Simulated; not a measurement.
# Charge state −1 of Te_S in SrAl2S4 (Cccm)

Wanted: the geometry of Te_S at charge −1 in SrAl2S4 (Cccm), and the states that it brings. We take a cell of 56 host atoms with 1 S taken out and 1 Te put in.

Method: plane-wave PAW DFT, PBEsol; relaxation and single points of a defect supercell at fixed charge in a uniform background.

## Step 1: Starting point

The cell holds 56 atoms: 8 Sr, 16 Al, 31 S and 1 Te. Its edges and angles: a = 14.695 Å, b = 11.978 Å, c = 11.937 Å, α = 75.8°, β = 52.2°, γ = 52.0°. It derives from SrAl2S4 (space group Cccm). Nearest the centre at fractional (0.417, 0.417, 0.833): Te54 at 0.00 Å, Al12 at 2.27 Å, Al14 at 2.27 Å, Sr6 at 3.11 Å, Sr8 at 3.11 Å, S48 at 3.44 Å, S49 at 3.45 Å, S52 at 3.45 Å. The cell carries charge −1.

Known beforehand: the electronic dielectric constant, (5.15, 4.65, 4.64), and the static one, (9.32, 8.46, 7.92), from a response run on this crystal (DFPT, PBEsol) at that run's own cell.

The cell's shortest repeat is 11.8 Å.

The run is spin-polarised, with the moment locked to 1 μB.

## Step 2: Geometry, PBEsol

Random displacements of about 0.05 Å break the site symmetry at the start, so that the relaxation can reach a distorted minimum if there is one. Forces are taken at one point at (¼, ¼, ¼). The cell holds 1 electron more than the neutral one, with a uniform background that keeps it neutral on the whole. The electron count is odd, so at least one spin is unpaired; this run locks the moment at 1 μB.

qm1_M1.relax/input.yaml reads:

```yaml
crystal:
  lattice:
    - [0.0, 10.36681709, 10.41477452]
    - [5.91708563, 0.0, 10.41477452]
    - [5.91708563, 10.36681709, 0.0]
  atoms:
    - { symbol: Sr, position: [0.375, 0.875, 0.125] }
    - { symbol: Sr, position: [0.375, 0.875, 0.625] }
    - { symbol: Sr, position: [0.875, 0.375, 0.125] }
    - { symbol: Sr, position: [0.875, 0.375, 0.625] }
    - { symbol: Sr, position: [0.125, 0.625, 0.375] }
    - { symbol: Sr, position: [0.125, 0.625, 0.875] }
    - { symbol: Sr, position: [0.625, 0.125, 0.375] }
    - { symbol: Sr, position: [0.625, 0.125, 0.875] }
    - { symbol: Al, position: [0.11860939, 0.88139061, 0.11981368] }
    - { symbol: Al, position: [0.11860939, 0.88139061, 0.61981368] }
    - { symbol: Al, position: [0.61860939, 0.38139061, 0.11981368] }
    - { symbol: Al, position: [0.61860939, 0.38139061, 0.61981368] }
    - { symbol: Al, position: [0.38139061, 0.61860939, 0.38018632] }
    - { symbol: Al, position: [0.38139061, 0.61860939, 0.88018632] }
    - { symbol: Al, position: [0.88139061, 0.11860939, 0.38018632] }
    - { symbol: Al, position: [0.88139061, 0.11860939, 0.88018632] }
    - { symbol: Al, position: [0.36981368, 0.13018632, 0.36860939] }
    - { symbol: Al, position: [0.36981368, 0.13018632, 0.86860939] }
    - { symbol: Al, position: [0.86981368, 0.63018632, 0.36860939] }
    - { symbol: Al, position: [0.86981368, 0.63018632, 0.86860939] }
    - { symbol: Al, position: [0.13018632, 0.36981368, 0.13139061] }
    - { symbol: Al, position: [0.13018632, 0.36981368, 0.63139061] }
    - { symbol: Al, position: [0.63018632, 0.86981368, 0.13139061] }
    - { symbol: Al, position: [0.63018632, 0.86981368, 0.63139061] }
    - { symbol: S, position: [0.32363615, 0.67636385, 0.09106717] }
    - { symbol: S, position: [0.32363615, 0.67636385, 0.59106717] }
    - { symbol: S, position: [0.82363615, 0.17636385, 0.09106717] }
    - { symbol: S, position: [0.82363615, 0.17636385, 0.59106717] }
    - { symbol: S, position: [0.17636385, 0.82363615, 0.40893283] }
    - { symbol: S, position: [0.17636385, 0.82363615, 0.90893283] }
    - { symbol: S, position: [0.67636385, 0.32363615, 0.40893283] }
    - { symbol: S, position: [0.67636385, 0.32363615, 0.90893283] }
    - { symbol: S, position: [0.34106717, 0.15893283, 0.07363615] }
    - { symbol: S, position: [0.34106717, 0.15893283, 0.57363615] }
    - { symbol: S, position: [0.84106717, 0.65893283, 0.07363615] }
    - { symbol: S, position: [0.84106717, 0.65893283, 0.57363615] }
    - { symbol: S, position: [0.15893283, 0.34106717, 0.42636385] }
    - { symbol: S, position: [0.15893283, 0.34106717, 0.92636385] }
    - { symbol: S, position: [0.65893283, 0.84106717, 0.42636385] }
    - { symbol: S, position: [0.65893283, 0.84106717, 0.92636385] }
    - { symbol: S, position: [0.41743096, 0.91743096, 0.33256904] }
    - { symbol: S, position: [0.41743096, 0.91743096, 0.83256904] }
    - { symbol: S, position: [0.91743096, 0.41743096, 0.33256904] }
    - { symbol: S, position: [0.91743096, 0.41743096, 0.83256904] }
    - { symbol: S, position: [0.08256904, 0.08256904, 0.16743096] }
    - { symbol: S, position: [0.08256904, 0.08256904, 0.66743096] }
    - { symbol: S, position: [0.58256904, 0.58256904, 0.16743096] }
    - { symbol: S, position: [0.58256904, 0.58256904, 0.66743096] }
    - { symbol: S, position: [0.08256904, 0.58256904, 0.16743096] }
    - { symbol: S, position: [0.08256904, 0.58256904, 0.66743096] }
    - { symbol: S, position: [0.58256904, 0.08256904, 0.16743096] }
    - { symbol: S, position: [0.58256904, 0.08256904, 0.66743096] }
    - { symbol: S, position: [0.41743096, 0.41743096, 0.33256904] }
    - { symbol: Te, position: [0.41743096, 0.41743096, 0.83256904] }
    - { symbol: S, position: [0.91743096, 0.91743096, 0.33256904] }
    - { symbol: S, position: [0.91743096, 0.91743096, 0.83256904] }
  host:
    repeats: [1, 1, 1]
    atoms:
      - { symbol: Sr, position: [0.375, 0.875, 0.125] }
      - { symbol: Sr, position: [0.375, 0.875, 0.625] }
      # ... 54 more atoms of the perfect host
total_charge: -1
basis:
  ecutwfc: 420
  xc_grid: 2
hamiltonian:
  xc: pbesol
kpoints:
  mp_grid: { grid: [1, 1, 1], shift: [0.25, 0.25, 0.25] }
magnetization:
  spin_polarized: true
  initial_magnetization: 1
  spin_locking: { lock_magnetization: hard }
scf:
  occupations: { method: fixed }
  max_iter: 60
output:
  forces: true
  charged_corrections:
    epsilon: [5.15, 4.65, 4.64]
    static_epsilon: [9.32, 8.46, 7.92]
    defect_position: [0.417431, 0.417431, 0.832569]
relax:
  f_tol: 0.02
  max_steps: 80
  random_displacement: { amplitude: 0.05, seed: 7834 }
checkpoint:
  write: "../qm1_M1.relax.run"
  compress: false
  write_wavefunctions: true
  write_every: 100000
```

On the command line:

```bash
> dft run input.yaml --threads 4 --pin off --max-ram 7536MiB --backend cpu --events-out ev --progress --plain --runs-dir out
```

Numbers of over 12 decimals in the logs are rounded to 6 here.

The log of the run:

```text
[... repeated set-up lines and file paths are left out, and long positions are rounded to six places ...]
Engine: dft, aarch64-unknown-linux-gnu
Pseudopotentials: kind: paw
Pseudopotential: Sr, paw, valence charge 10, recommended cutoff 420 eV (normal), Sr.paw
Pseudopotential: Al, paw, valence charge 3, recommended cutoff 420 eV (normal), Al.paw
Pseudopotential: S, paw, valence charge 6, recommended cutoff 420 eV (normal), S.paw
Pseudopotential: Te, paw, valence charge 16, recommended cutoff 420 eV (normal), Te.paw
Functional definition: PBEsol
  exchange = pbesol_x
  correlation = pbesol_c
Crystal: 56 atoms, lattice volume = 1277.713 Å³
Basis set: ecut = 420 eV, 24919 PW (Γ), exchange–correlation on 200×162×160 points (8 copies of the dense FFT grid, shifted against one another)
Bands: 222, of which v1, the nominal top of the filled ones, is band 166 counted from 1 (165 counted from 0)
Symmetry: 1 space group operations
k-points: 1
Non-local potential: Sr, projectors of the file, l = 0: 3, l = 1: 2, l = 2: 2
Non-local potential: Al, projectors of the file, l = 0: 2, l = 1: 2, l = 2: 1
Non-local potential: S, projectors of the file, l = 0: 2, l = 1: 2, l = 2: 2
Non-local potential: Te, projectors of the file, l = 0: 2, l = 1: 2, l = 2: 2, l = 3: 2
PAW form: soft (Blöchl's): semilocal exchange-correlation on the pseudo side does not see the compensation charge
PAW frozen core: Sr, regenerated for the run's functional, and the local potential with it (the file was generated under x = pbe(κ = 0.804, μ = 0.219515), c = pbe(β = 0.066725))
PAW frozen core: Al, regenerated for the run's functional, and the local potential with it (the file was generated under x = pbe(κ = 0.804, μ = 0.219515), c = pbe(β = 0.066725))
PAW frozen core: S, regenerated for the run's functional, and the local potential with it (the file was generated under x = pbe(κ = 0.804, μ = 0.219515), c = pbe(β = 0.066725))
PAW frozen core: Te, regenerated for the run's functional, and the local potential with it (the file was generated under x = pbe(κ = 0.804, μ = 0.219515), c = pbe(β = 0.066725))
PAW one-centre angular grid: Sr, 110 points (default); XC on 64 Gauss nodes
PAW one-centre angular grid: Al, 110 points (default); XC on 64 Gauss nodes
PAW one-centre angular grid: S, 110 points (default); XC on 64 Gauss nodes
PAW one-centre angular grid: Te, 590 points (default); XC on 64 Gauss nodes
Initial density: superposition of atomic densities (chi_scale 0.1, normalization cell, long waves kept (reshape's long-wave potential 0.12 eV rms))
Starting moments: Σ|m| = 1 μB on 56 of 56 sites
Initial wavefunctions: pseudopotential atomic-orbital guess
Functional: x = pbesol(κ = 0.804, μ = 0.123457), c = pbesol(β = 0.046)
SCF iter   1: F=—  HF=-70745.505196 eV  |F-HF|=—  |Δ(HF+E_count)|=         —  Δρ=1.82e-2 (↑1.81e-2 ↓1.82e-2)  dr2=2.98e1  dr2_m=1.30e-2  M=1.000 μB ∫|m|=1.002 μB  β_m=0.30  ethr=3.10e-3  ⟨swp⟩=8.0  Hψ=1620  notcnv=0  defer=108
preconditioner: auto → Resta (q_TF=auto, 2.178 Å⁻¹)  ε∞=4.0  [insulator: Δε(μ)=0.323 eV  Ē_g=9.652 eV  n_scr=196 (ndim 8)  ℏωp=16.7 eV  f_vac=0.000  ε∞_Penn≈4.0]
spin=Collinear: Resta preconditioning applied to the charge; magnetization (m = ρ↑ − ρ↓) channel mixes plain (no charge-response kernel on spin).
SCF iter   2: F=—  HF=-70739.990132 eV  |F-HF|=—  |Δ(HF+E_count)|=    5.52e0  Δρ=1.30e-2 (↑1.29e-2 ↓1.30e-2)  dr2=1.50e1  dr2_m=3.92e-3  M=1.000 μB ∫|m|=1.007 μB  β_m=0.65  ethr=3.10e-3  ⟨swp⟩=5.0  Hψ=804  notcnv=0  defer=109
SCF iter   3: F=—  HF=-70734.434094 eV  |F-HF|=—  |Δ(HF+E_count)|=    5.56e0  Δρ=2.19e-3 (↑2.17e-3 ↓2.19e-3)  dr2=3.44e-1  dr2_m=7.20e-4  M=1.000 μB ∫|m|=1.078 μB  β_m=0.75  ethr=3.10e-3  ⟨swp⟩=5.0  Hψ=718  notcnv=0  defer=102
SCF iter   4: F=—  HF=-70734.436429 eV  |F-HF|=—  |Δ(HF+E_count)|=   2.34e-3  Δρ=7.40e-4 (↑7.38e-4 ↓7.40e-4)  dr2=4.51e-2  dr2_m=4.09e-5  M=1.000 μB ∫|m|=1.104 μB  β_m=0.84  ethr=1.04e-4  ⟨swp⟩=5.0  Hψ=630  notcnv=0  defer=109
SCF iter   5: F=—  HF=-70734.446455 eV  |F-HF|=—  |Δ(HF+E_count)|=   1.00e-2  Δρ=2.23e-4 (↑2.23e-4 ↓2.12e-4)  dr2=6.24e-3  dr2_m=7.09e-6  M=1.000 μB ∫|m|=1.111 μB  β_m=0.89  ethr=1.36e-5  ⟨swp⟩=5.0  Hψ=769  notcnv=0  defer=109
SCF iter   6: F=—  HF=-70734.450620 eV  |F-HF|=—  |Δ(HF+E_count)|=   4.17e-3  Δρ=9.25e-5 (↑9.25e-5 ↓8.50e-5)  dr2=1.18e-3  dr2_m=7.84e-7  M=1.000 μB ∫|m|=1.114 μB  β_m=0.95  ethr=1.89e-6  ⟨swp⟩=3.0  Hψ=783  notcnv=0  defer=109
SCF iter   7: F=—  HF=-70734.451723 eV  |F-HF|=—  |Δ(HF+E_count)|=   1.10e-3  Δρ=3.91e-5 (↑3.91e-5 ↓3.16e-5)  dr2=1.93e-4  dr2_m=9.11e-7  M=1.000 μB ∫|m|=1.115 μB  β_m=0.97  ethr=3.57e-7  ⟨swp⟩=3.0  Hψ=682  notcnv=0  defer=109
SCF iter   8: F=—  HF=-70734.451885 eV  |F-HF|=—  |Δ(HF+E_count)|=   1.62e-4  Δρ=1.57e-5 (↑1.57e-5 ↓1.17e-5)  dr2=3.03e-5  dr2_m=1.77e-7  M=1.000 μB ∫|m|=1.115 μB  β_m=0.99  ethr=5.82e-8  ⟨swp⟩=3.0  Hψ=540  notcnv=0  defer=109
SCF iter   9: F=-70734.451909 eV  HF=-70734.451909 eV  |F-HF|=1.60e-7  |Δ(HF+E_count)|=   2.39e-5  Δρ=5.93e-6 (↑5.93e-6 ↓4.63e-6)  dr2=4.18e-6  dr2_m=2.14e-8  M=1.000 μB ∫|m|=1.115 μB  ethr=3.02e-9  ⟨swp⟩=6.0  Hψ=1421  notcnv=0
SCF 1 converged in 9 iterations: F = -70734.451909 eV  dr2 = 4.18e-6
  greatest PAW one-centre occupation: 0.999 electrons in one spin orbital (limit 2), on the Te atom at site 53 (counted from 0), in its partial waves of l = 2
relax step   1: F+E_penalty+E_count = -70734.45190942 eV  Δ(F+E_penalty+E_count) = +0.000e0 eV  max|allowed force component| = 6.629e0 eV/Å  Δτ_max = 0.0000 Å  (9 SCF iters, dr2 threshold 1.00e-5 eV, accepted)
[... the SCF cycles and remarks between the steps are left out from here to the last step ...]
relax step   2: F+E_penalty+E_count = -70736.03699348 eV  Δ(F+E_penalty+E_count) = -1.585e0 eV  max|allowed force component| = 9.039e-1 eV/Å  Δτ_max = 0.1949 Å  (5 SCF iters, dr2 threshold 1.00e-4 eV, accepted)
relax step   3: F+E_penalty+E_count = -70736.15271330 eV  Δ(F+E_penalty+E_count) = -1.157e-1 eV  max|allowed force component| = 2.731e-1 eV/Å  Δτ_max = 0.1634 Å  (6 SCF iters, dr2 threshold 5.11e-5 eV, accepted)
relax step   4: F+E_penalty+E_count = -70736.30371935 eV  Δ(F+E_penalty+E_count) = -1.510e-1 eV  max|allowed force component| = 4.460e-2 eV/Å  Δτ_max = 0.0995 Å  (7 SCF iters, dr2 threshold 4.66e-6 eV, accepted)
relax step   5: F+E_penalty+E_count = -70736.30671389 eV  Δ(F+E_penalty+E_count) = -2.995e-3 eV  max|allowed force component| = 4.285e-2 eV/Å  Δτ_max = 0.0269 Å  (7 SCF iters, accepted)
SCF iter   1: F=—  HF=-70736.306224 eV  |F-HF|=—  |Δ(HF+E_count)|=         —  Δρ=1.24e-4 (↑1.23e-4 ↓1.24e-4)  dr2=8.44e-4  dr2_m=1.48e-6  M=1.000 μB ∫|m|=1.113 μB  β_m=0.30  ethr=2.94e-6  ⟨swp⟩=6.0  Hψ=834  notcnv=0  defer=109
SCF iter   2: F=—  HF=-70736.306168 eV  |F-HF|=—  |Δ(HF+E_count)|=   5.56e-5  Δρ=8.94e-5 (↑8.92e-5 ↓8.94e-5)  dr2=4.29e-4  dr2_m=7.60e-7  M=1.000 μB ∫|m|=1.113 μB  β_m=0.65  ethr=2.55e-7  ⟨swp⟩=2.0  Hψ=465  notcnv=0  defer=109
SCF iter   3: F=—  HF=-70736.306060 eV  |F-HF|=—  |Δ(HF+E_count)|=   1.08e-4  Δρ=1.30e-5 (↑1.30e-5 ↓1.28e-5)  dr2=7.20e-6  dr2_m=1.38e-8  M=1.000 μB ∫|m|=1.113 μB  β_m=0.70  ethr=1.29e-7  ⟨swp⟩=2.0  Hψ=647  notcnv=0  defer=107
SCF iter   4: F=—  HF=-70736.307112 eV  |F-HF|=—  |Δ(HF+E_count)|=   1.05e-3  Δρ=4.12e-6 (↑4.12e-6 ↓4.03e-6)  dr2=1.03e-6  dr2_m=2.51e-9  M=1.000 μB ∫|m|=1.113 μB  β_m=0.81  ethr=2.17e-9  ⟨swp⟩=2.0  Hψ=653  notcnv=0  defer=102
SCF iter   5: F=—  HF=-70736.307113 eV  |F-HF|=—  |Δ(HF+E_count)|=   3.15e-7  Δρ=1.21e-6 (↑1.21e-6 ↓1.08e-6)  dr2=1.50e-7  dr2_m=4.15e-10  M=1.000 μB ∫|m|=1.113 μB  β_m=0.90  ethr=3.12e-10  ⟨swp⟩=2.5  Hψ=612  notcnv=0  defer=102
iter 6 did not close the SCF: its close was put off for a magnetic moment that had not settled (scf_convergence_deferred on its scf_iter line)
SCF iter   6: F=-70736.307113 eV  HF=-70736.307113 eV  |F-HF|=4.54e-9  |Δ(HF+E_count)|=   8.24e-8  Δρ=6.51e-7 (↑6.51e-7 ↓4.51e-7)  dr2=5.79e-8  dr2_m=3.49e-10  M=1.000 μB ∫|m|=1.113 μB  β_m=0.95  ethr=3.02e-11  ⟨swp⟩=5.0  Hψ=1403  notcnv=0
SCF iter   7: F=-70736.307113 eV  HF=-70736.307113 eV  |F-HF|=2.74e-9  |Δ(HF+E_count)|=   2.90e-8  Δρ=3.46e-7 (↑3.46e-7 ↓2.00e-7)  dr2=1.42e-8  dr2_m=1.38e-10  M=1.000 μB ∫|m|=1.113 μB  ethr=1.75e-11  ⟨swp⟩=2.0  Hψ=1239  notcnv=0
SCF 6 converged in 7 iterations: F = -70736.307113 eV  dr2 = 1.42e-8
relax step   6: F+E_penalty+E_count = -70736.30711262 eV  Δ(F+E_penalty+E_count) = -3.987e-4 eV  max|allowed force component| = 1.496e-2 eV/Å  Δτ_max = 0.0121 Å  (7 SCF iters, accepted)
NSCF: frozen V_eff on 1 k-points
the band table was solved once a step of the walk had ended and its energy, with any forces and stress, was formed, with the checks that follow a solve (2457 applications of the Hamiltonian). They found nothing against the state; [...]
SCF converged after 7 iterations
Stability checked in part: among states of this total moment the steps that led to this state did not find it unstable. No probe was made; neither looks for a lower state of another moment (fixed_total_moment; see scf.lower_state_search)
Magnetization: 1.0000 μB (166.0000 up, 165.0000 down)
Absolute magnetization: 1.1148 μB (∫|ρ↑−ρ↓|, with the PAW one-centre terms)
Spin contamination: 0.0008 ħ² per cell (⟨S²⟩ above its minimum at these occupations)
Per-site moments (μB) at R_I (Å): [(0.014982, 1.248409), (0.017708, 1.261919), (0.014738, 1.250981), [... 53 left out ...]
Free energy (F): -70736.307113 eV
Harris-Foulkes:  -70736.307113 eV  (|F-HF|=2.74e-9)
Internal energy: -70736.307113 eV  (E = F + TS)
E sigma→0 (E₀):  -70736.307113 eV
Fermi energy:    8.395608 (↑ 8.395608, ↓ 4.813523) eV
--- Per-component energies (eV) ---
  E_band       = -1219.780757
  E_kinetic    = 5876.574687
  E_local      = -11886.200783  (includes V_loc(G=0)·N_el)
  E_nonlocal   = 2368.156887
  E_hartree    = 3982.412453
  E_xc         = -5139.837040
  E_vxc        = -4614.444257  (∫ρ·V_xc dr)
  E_paw        = -51129.119238  (= ΣΔE_a)
  E_vpaw       = -928.692044  (= ΣTr[D̂ρ^β])
  E_aug_tail   = -0.000194  (compensation charges beyond the density's cutoff)
  E_ewald      = -14811.970132
  E_core_change = 3.676247  (= ΣΔE_core)
  E_smearing   = -0.000000  (= −TS)
  E_closure    = -0.000000  (closes the sum)
  E_deformation_potential = -12.464990  (in the stress; not in F)
  Σ components = -70736.307113   (vs F -70736.307113, Δ=0.00e0)
--- Forces (eV/Å), atoms counted from 1 ---
  atom   1  Sr    -0.00402084     0.00179786     0.00016806
  atom   2  Sr     0.00007217    -0.00138610    -0.00175873
  [... 3 atoms left out ...]
  atom   6  Sr    -0.00369030    -0.00049629     0.00168469
  [... 1 atom left out ...]
  atom   8  Sr     0.00163266     0.00166652    -0.00013077
  [... 3 atoms left out ...]
  atom  12  Al     0.00590349    -0.00329183    -0.00231913
  [... 1 atom left out ...]
  atom  14  Al    -0.00577661    -0.00413990    -0.00442162
  [... 13 atoms left out ...]
  atom  28  S     -0.00312406     0.00129379     0.00037517
  [... 1 atom left out ...]
  atom  30  S      0.00240207    -0.00069901     0.00339293
  [... 17 atoms left out ...]
  atom  48  S     -0.01092576     0.00146421     0.00208221
  atom  49  S     -0.00131347    -0.00125892    -0.00478609
  [... 2 atoms left out ...]
  atom  52  S     -0.00682825     0.00028003    -0.00014134
  [... 1 atom left out ...]
  atom  54  Te     0.01099705     0.00468914    -0.00088002
  [... 2 atoms left out ...]
  max |Σ_I F_I| component: 8.11e-6 eV/Å
--- Charged-cell corrections in eV (Makov–Payne, q = -1.000 e, ε = [9.320, 8.460, 7.920]) ---
  F (periodic)     = -70736.307113  (uncorrected; the corrections below are reported, never added to it)
  E_corr1          = +0.223219  (monopole, q²α_M/2ε̄L, of the cell on which ε is isotropic)
  F Makov-Payne    = -70736.083894  (F + E_corr1; no measured alignment; for a localised charge, not one spread in a band: unchecked)
  no potential alignment in this run, which stands beside a crystal: run the host's input off dft write-host-input, and read the two finished runs by dft place-levels (neither reads a slab, a wire or a sheet, whose cell leaves a vacuum)
--- Band table (eV) ---
  k-point 0 ↑: bands = ["-29.9408", "-29.9271", "-29.8539", "-29.8530", [... 214 left out ...] "10.8440", "10.9028", "10.9505", "10.9872"]
  k-point 0 ↓: bands = ["-29.9411", "-29.9274", "-29.8543", "-29.8534", [... 214 left out ...] "10.8842", "10.9340", "10.9880", "11.0215"]
--- Relaxed structure (6 steps of the walk, 6 accepted, 0 SCFs on fresh bases) ---
  F+E_penalty+E_count = -70736.30711262 eV   max|allowed force component| = 1.496e-2 eV/Å
  atoms:
    - { symbol: Sr, position: [0.371157, 0.877897, 0.128216] }
    - { symbol: Sr, position: [0.373542, 0.877418, 0.624473] }
    [... 3 atoms left out ...]
    - { symbol: Sr, position: [0.108473, 0.638195, 0.882888] }
    [... 1 atom left out ...]
    - { symbol: Sr, position: [0.640775, 0.106856, 0.868235] }
    [... 3 atoms left out ...]
    - { symbol: Al, position: [0.632757, 0.379276, 0.609072] }
    [... 1 atom left out ...]
    - { symbol: Al, position: [0.380162, 0.633004, 0.878047] }
    [... 13 atoms left out ...]
    - { symbol: S, position: [0.833363, 0.172309, 0.584707] }
    [... 1 atom left out ...]
    - { symbol: S, position: [0.172319, 0.832004, 0.909376] }
    [... 17 atoms left out ...]
    - { symbol: S, position: [0.586191, 0.585650, 0.662984] }
    - { symbol: S, position: [0.076729, 0.584713, 0.170583] }
    [... 2 atoms left out ...]
    - { symbol: S, position: [0.585530, 0.076417, 0.667007] }
    [... 1 atom left out ...]
    - { symbol: Te, position: [0.407844, 0.407656, 0.843521] }
    [... 2 atoms left out ...]
```

Run time: 2.6 min. Hardware: 4 threads of Arm Neoverse V1, shared host; peak memory 3.2 GiB; 10 min of CPU time.

Relaxation path:

| step | energy less that of the first step (eV) | largest force component (eV/Å) |
| --- | --- | --- |
| 1 | 0.0000 | 6.6289 |
| 2 | -1.5851 | 0.9039 |
| 3 | -1.7008 | 0.2731 |
| 4 | -1.8518 | 0.0446 |
| 5 | -1.8548 | 0.0429 |
| 6 | -1.8552 | 0.0150 |

The atoms that moved most (Å, from the sites as typed, ahead of the random displacement, the mean shift of all atoms taken out):

| atom | dx | dy | dz | length |
| --- | --- | --- | --- | --- |
| Te54 | 0.009 | 0.016 | -0.202 | 0.202 |
| Sr8 | -0.145 | 0.095 | -0.025 | 0.176 |
| Al14 | 0.075 | -0.033 | 0.137 | 0.160 |
| Sr6 | 0.127 | -0.087 | -0.035 | 0.158 |
| Al12 | -0.074 | 0.037 | 0.125 | 0.150 |
| S28 | -0.060 | 0.037 | 0.059 | 0.092 |
| S30 | 0.054 | -0.035 | 0.045 | 0.079 |
| S48 | -0.006 | -0.006 | 0.070 | 0.070 |

The largest force component ends at 0.0150 eV/Å, within the tolerance of 0.02 eV/Å. The energy fell by 1.86 eV, counted from the randomly displaced start.

Neighbours of Te54 at the end:

| atom | distance (Å) |
| --- | --- |
| Al14 | 2.571 |
| Al12 | 2.573 |
| Sr8 | 3.210 |
| Sr6 | 3.214 |
| S49 | 3.387 |
| S52 | 3.404 |
| Al21 | 3.615 |
| Al18 | 3.619 |

(Continued in part 2 of 2.)

[Logs are printed without paths, hosts, clocks, repeated set-up lines and the standing remarks that a program may print on its own settings, such as how far it seeks lower states.]

[Hosts, paths, dates, database ids (printed as entryN), source tags and the programs' standing remarks are cut or masked in the printed files.]

[A defect's name tells the site on which it was built; relaxed atoms can leave that site.]

[For some hosts the program warned that the k-mesh of the response run may be too coarse for force constants and the static dielectric constant; such warnings are not shown here.]
